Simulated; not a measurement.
# Magnetic state of EuCoGe3 from several starts, part 2 of 2

Wanted: the moments of EuCoGe3 and the energy of each order that was tried.

Plane-wave spin-polarised DFT; first run at PBEsol with U = 6 eV on Eu f; each input names its own settings.

So far, largest site moment (μB): step 2 (run 1 (ferro ++)) 6.85; step 3 (start moments [7.0, -2.0, 0.0, 0.0, 0.0] μB, initial order …) 6.85.

In doubt: couplings from runs with rigid moments are approximate, which bears on exchange couplings and what follows from them.

### Step 4. Order 3, typed as antiferro q=(0,1/2,0) +−−+

Level of this step: PBEsol with U = 6 eV on Eu f; plane-wave spin-polarised DFT, collinear, default PAW files, self-consistent single point.

Wavevectors q are in fractions of the reciprocal vectors of the first cell as typed.

This order needs a doubled cell of 10 atoms.

input.yaml

```yaml
crystal:
  lattice:
    - [-2.1443181821, 2.1443181821, 4.9292683347]
    - [4.2886363642, -4.2886363642, 9.8585366694]
    - [2.1443181821, 2.1443181821, -4.9292683347]
  atoms:
    - { symbol: Eu, position: [0.99712673, 0.498563365, 0.0], spin: 7.0 }
    - { symbol: Eu, position: [0.99712673, 0.998563365, 0.0], spin: -7.0 }
    - { symbol: Co, position: [0.65732027, 0.328660135, 0.0], spin: -2.0 }
    - { symbol: Co, position: [0.65732027, 0.828660135, 0.0], spin: 2.0 }
    - { symbol: Ge, position: [0.42741127, 0.213705635, 0.0] }
    - { symbol: Ge, position: [0.42741127, 0.713705635, 0.0] }
    - { symbol: Ge, position: [0.75062285, 0.125311425, 0.5] }
    - { symbol: Ge, position: [0.75062285, 0.625311425, 0.5] }
    - { symbol: Ge, position: [0.25062285, 0.375311425, 0.5] }
    - { symbol: Ge, position: [0.25062285, 0.875311425, 0.5] }
magnetization:
  spin_polarized: true
kpoints:
  mp_grid: { grid: [14, 7, 14] }
hamiltonian:
  xc: pbesol
  hubbard:
    sites: [{ species: Eu, l: f, u_eff: 6.0 }]
    projectors: ortho-atomic
scf:
  occupations: { method: fermi_dirac, width: 0.1 }
  lower_state_search: "off"
checkpoint:
  write: ground.run
  compress: false
  write_wavefunctions: false
  write_every: 100000
```

Run with:

```sh
$ dft run input.yaml --threads 4 --pin off --max-ram 8192MiB --backend cpu --events-out ev --progress --plain --runs-dir out
```

Numbers of over 12 decimals in the logs are rounded to 6 here.

Log:

```text
Engine: dft, aarch64-unknown-linux-gnu
Pseudopotentials: kind: paw
Pseudopotential: Eu, paw, valence charge 17, recommended cutoff 420 eV (normal), Eu.paw
Pseudopotential: Co, paw, valence charge 17, recommended cutoff 420 eV (normal), Co.paw
Pseudopotential: Ge, paw, valence charge 14, recommended cutoff 420 eV (normal), Ge.paw
Functional definition: PBEsol
  exchange = pbesol_x
  correlation = pbesol_c
Crystal: 10 atoms, lattice volume = 181.322 Å³
Basis set: ecut = 420 eV, 3533 PW (Γ)
[...]
SCF iter  10: F=—  HF=-53040.509582 eV  |F-HF|=—  |Δ(HF+E_count)|=   2.20e-2  Δρ=1.26e-2 (↑1.26e-2 ↓1.26e-2)  dr2=4.39e-3  dr2_m=2.63e-1  M=0.000 μB ∫|m|=14.842 μB  β_m=0.65  ethr=1.28e-5  ⟨swp⟩=4.0  Hψ=74343  notcnv=0  defer=447
SCF iter  11: F=—  HF=-53040.780130 eV  |F-HF|=—  |Δ(HF+E_count)|=   2.71e-1  Δρ=2.62e-2 (↑2.62e-2 ↓2.62e-2)  dr2=3.62e0  dr2_m=7.13e-2  M=0.000 μB ∫|m|=14.453 μB  β_m=0.32  ethr=2.89e-6  ⟨swp⟩=5.5  Hψ=119361  notcnv=0  defer=79  recentre
SCF iter  12: F=—  HF=-53040.548102 eV  |F-HF|=—  |Δ(HF+E_count)|=   2.32e-1  Δρ=5.59e-3 (↑5.59e-3 ↓5.59e-3)  dr2=6.42e-3  dr2_m=4.95e-2  M=0.000 μB ∫|m|=14.563 μB  β_m=0.72  ethr=2.89e-6  ⟨swp⟩=5.1  Hψ=113307  notcnv=0  defer=1
```

The job ended after 8.3 min (4 threads of Arm Neoverse V1, shared host; peak memory 7.2 GiB).

Residual by cycle:

cycle, log10 residual and a bar from the least value:
```
        1        1.6 ##############################
        2        1.2 ###########################
        3        0.9 ########################
        4        0.1 ##################
        5        0.2 ###################
        6       -0.3 ###############
        7       -0.4 ###############
        8       -1.7 #####
        9       -1.6 #####
       10       -2.4 
       11        0.6 ######################
       12       -2.2 #
```

The run was cut off at its time limit.

After 12 cycles the residual stands at 0.0064.

### Step 5. Run 4 (antiferro q=(0,1/2,0) +−+−)

This order needs a doubled cell of 10 atoms.

input.yaml, as its differences from that of step 4:

```diff
@@ -8,4 +8,4 @@
     - { symbol: Eu, position: [0.99712673, 0.998563365, 0.0], spin: -7.0 }
-    - { symbol: Co, position: [0.65732027, 0.328660135, 0.0], spin: -2.0 }
-    - { symbol: Co, position: [0.65732027, 0.828660135, 0.0], spin: 2.0 }
+    - { symbol: Co, position: [0.65732027, 0.328660135, 0.0], spin: 2.0 }
+    - { symbol: Co, position: [0.65732027, 0.828660135, 0.0], spin: -2.0 }
     - { symbol: Ge, position: [0.42741127, 0.213705635, 0.0] }
```

Log:

```text
Engine: dft, aarch64-unknown-linux-gnu
Pseudopotentials: kind: paw
Pseudopotential: Eu, paw, valence charge 17, recommended cutoff 420 eV (normal), Eu.paw
Pseudopotential: Co, paw, valence charge 17, recommended cutoff 420 eV (normal), Co.paw
Pseudopotential: Ge, paw, valence charge 14, recommended cutoff 420 eV (normal), Ge.paw
Functional definition: PBEsol
  exchange = pbesol_x
  correlation = pbesol_c
Crystal: 10 atoms, lattice volume = 181.322 Å³
Basis set: ecut = 420 eV, 3533 PW (Γ)
[...]
SCF iter  10: F=—  HF=-53040.510156 eV  |F-HF|=—  |Δ(HF+E_count)|=   2.19e-2  Δρ=1.26e-2 (↑1.26e-2 ↓1.26e-2)  dr2=4.40e-3  dr2_m=2.61e-1  M=0.000 μB ∫|m|=14.849 μB  β_m=0.65  ethr=1.32e-5  ⟨swp⟩=4.1  Hψ=73850  notcnv=0  defer=498
SCF iter  11: F=—  HF=-53040.779978 eV  |F-HF|=—  |Δ(HF+E_count)|=   2.70e-1  Δρ=2.61e-2 (↑2.61e-2 ↓2.61e-2)  dr2=3.61e0  dr2_m=7.06e-2  M=0.000 μB ∫|m|=14.458 μB  β_m=0.32  ethr=2.89e-6  ⟨swp⟩=5.6  Hψ=119935  notcnv=0  defer=79  recentre
SCF iter  12: F=—  HF=-53040.548232 eV  |F-HF|=—  |Δ(HF+E_count)|=   2.32e-1  Δρ=5.55e-3 (↑5.55e-3 ↓5.55e-3)  dr2=5.86e-3  dr2_m=4.90e-2  M=0.000 μB ∫|m|=14.571 μB  β_m=0.72  ethr=2.89e-6  ⟨swp⟩=5.1  Hψ=113086  notcnv=0  defer=2
```

The job ended after 8.3 min (4 threads; peak memory 7.2 GiB).

Residual by cycle:

cycle, log10 residual and a bar from the least value:
```
        1        1.6 ##############################
        2        1.2 ###########################
        3        0.9 ########################
        4        0.1 ##################
        5        0.2 ###################
        6       -0.3 ###############
        7       -0.3 ###############
        8       -1.7 #####
        9       -1.6 #####
       10       -2.4 
       11        0.6 ######################
       12       -2.2 #
```

The run was cut off at its time limit.

After 12 cycles the residual stands at 0.0059.

### Step 6. Order 5, typed as antiferro q=(1/2,1/2,1/2) +−−+

A self-consistent run from these starting moments shows which magnetic state they lead to.

The cell is doubled to 10 atoms to hold this order.

input.yaml, the sections that differ from step 5:

```yaml
crystal:
  lattice:
    - [-4.2886363642, 4.2886363642, 9.8585366694]
    - [0.0, 0.0, 9.8585366694]
    - [0.0, 4.2886363642, 0.0]
  atoms:
    - { symbol: Eu, position: [0.0, 0.99712673, 0.0], spin: 7.0 }
    - { symbol: Eu, position: [0.5, 0.99712673, 0.0], spin: -7.0 }
    - { symbol: Co, position: [0.0, 0.65732027, 0.0], spin: -2.0 }
    - { symbol: Co, position: [0.5, 0.65732027, 0.0], spin: 2.0 }
    - { symbol: Ge, position: [0.0, 0.42741127, 0.0] }
    - { symbol: Ge, position: [0.5, 0.42741127, 0.0] }
    - { symbol: Ge, position: [0.0, 0.25062285, 0.5] }
    - { symbol: Ge, position: [0.5, 0.25062285, 0.5] }
    - { symbol: Ge, position: [0.5, 0.75062285, 0.5] }
    - { symbol: Ge, position: [0.0, 0.75062285, 0.5] }
kpoints:
  mp_grid: { grid: [7, 14, 14] }
# magnetization, hamiltonian, scf, checkpoint: as in step 5
```

Log:

```text
[...]
Free energy (F): -53040.558327 eV
[...]
Internal energy: -53040.421881 eV  (E = F + TS)
E sigma→0 (E₀):  -53040.490104 eV
Entropy (-TS):   -0.136446 eV (-13.645 meV/atom)
Fermi energy:    13.111013 eV
[...]
Occupation matrices written to <dir>
[key lines of the parts left out:]
SCF converged after 20 iterations
Magnetization: 0.0000 μB (76.0000 up, 76.0000 down)
```

The job ended after 3.6 min (4 threads; peak memory 3.7 GiB; 14 min of CPU time).

The run ends antiferromagnetic, with moments up to 6.86 μB; some typed moments fell under 0.15 μB, 0.311 meV an atom below the first run in free energy.

### Step 7. Ranking

Lowest of the starts tried; no proof of the ground state; magnetic atoms are those with over 0.25 μB in the lowest state with moments; «order kept» is no where a typed moment turned over or fell under 0.15 μB. Ranking, by row:

```csv
typed order,final state,order kept,energy over the lowest (meV an atom),energy (meV a magnetic atom),largest moment (μB),net moment (μB a cell),atoms
"antiferro q=(1/2,1/2,1/2) +--+",antiferromagnetic,no,0,0,6.856,0,10
ferri +-,ferromagnetic,no,0.311,1.554,6.853,6.934,5
ferro ++,ferromagnetic,no,0.311,1.554,6.853,6.934,5
```

### Step 8. Outcome

| Item | Value |
| --- | --- |
| lowest state found | antiferromagnetic (typed antiferro q=(1/2,1/2,1/2) +−−+) |
| largest site moment in that state | 6.86 μB |
| net moment a cell in that state | 0 μB |
| next state | ferromagnetic, 1.55 meV a magnetic atom higher |

**Reading.** Of the runs that finished, the antiferromagnetic state from the start «antiferro q=(1/2,1/2,1/2) +−−+» lies lowest, with moments up to 6.86 μB, 1.6 meV a magnetic atom below the next, a ferromagnetic state. The two lowest states lie so close that the mesh, the functional or spin–orbit coupling could swap them. A coupling run on the lowest state with moments reads a negative rotation (-3.3 meV a cell at q = (0.43, 0.00, 0.00) of its cell, a point of a coarse mesh), so another order, collinear or not, may lie lower; for orders in the ranking the self-consistent energies outweigh this reading. Not in the ranking, since the run did not finish: «antiferro q=(0,1/2,0) +−−+» and «antiferro q=(0,1/2,0) +−+−».

**Limits.** Only free energies at a smearing of 0.1 eV are compared; with states at the Fermi level the differences shift at zero width. Only 2 distinct collinear end states were compared; further patterns, canted and longer-period orders are not in the ranking. The cell is a computed entry of a database, at its computed volume; whether it is the phase that this substance takes at low temperature was not checked, so the results belong to this structure alone. The program's own search for lower states was off in the run that this rests on. The 4f shell is half filled, so it carries no orbital moment to first order.

[Logs and program files are shortened in this print: banners, set-up blocks, solver, clock and traceback lines can be left out without a mark of their own.]

[Logs are printed without paths, hosts, clocks, repeated set-up lines and the standing remarks that a program may print on its own settings, such as how far it seeks lower states.]

[Hosts, paths, dates, database ids (printed as entryN), source tags and the programs' standing remarks are cut or masked in the printed files.]

[Where a cell is said to come from a database of computed structures, the database is the Materials Project.]
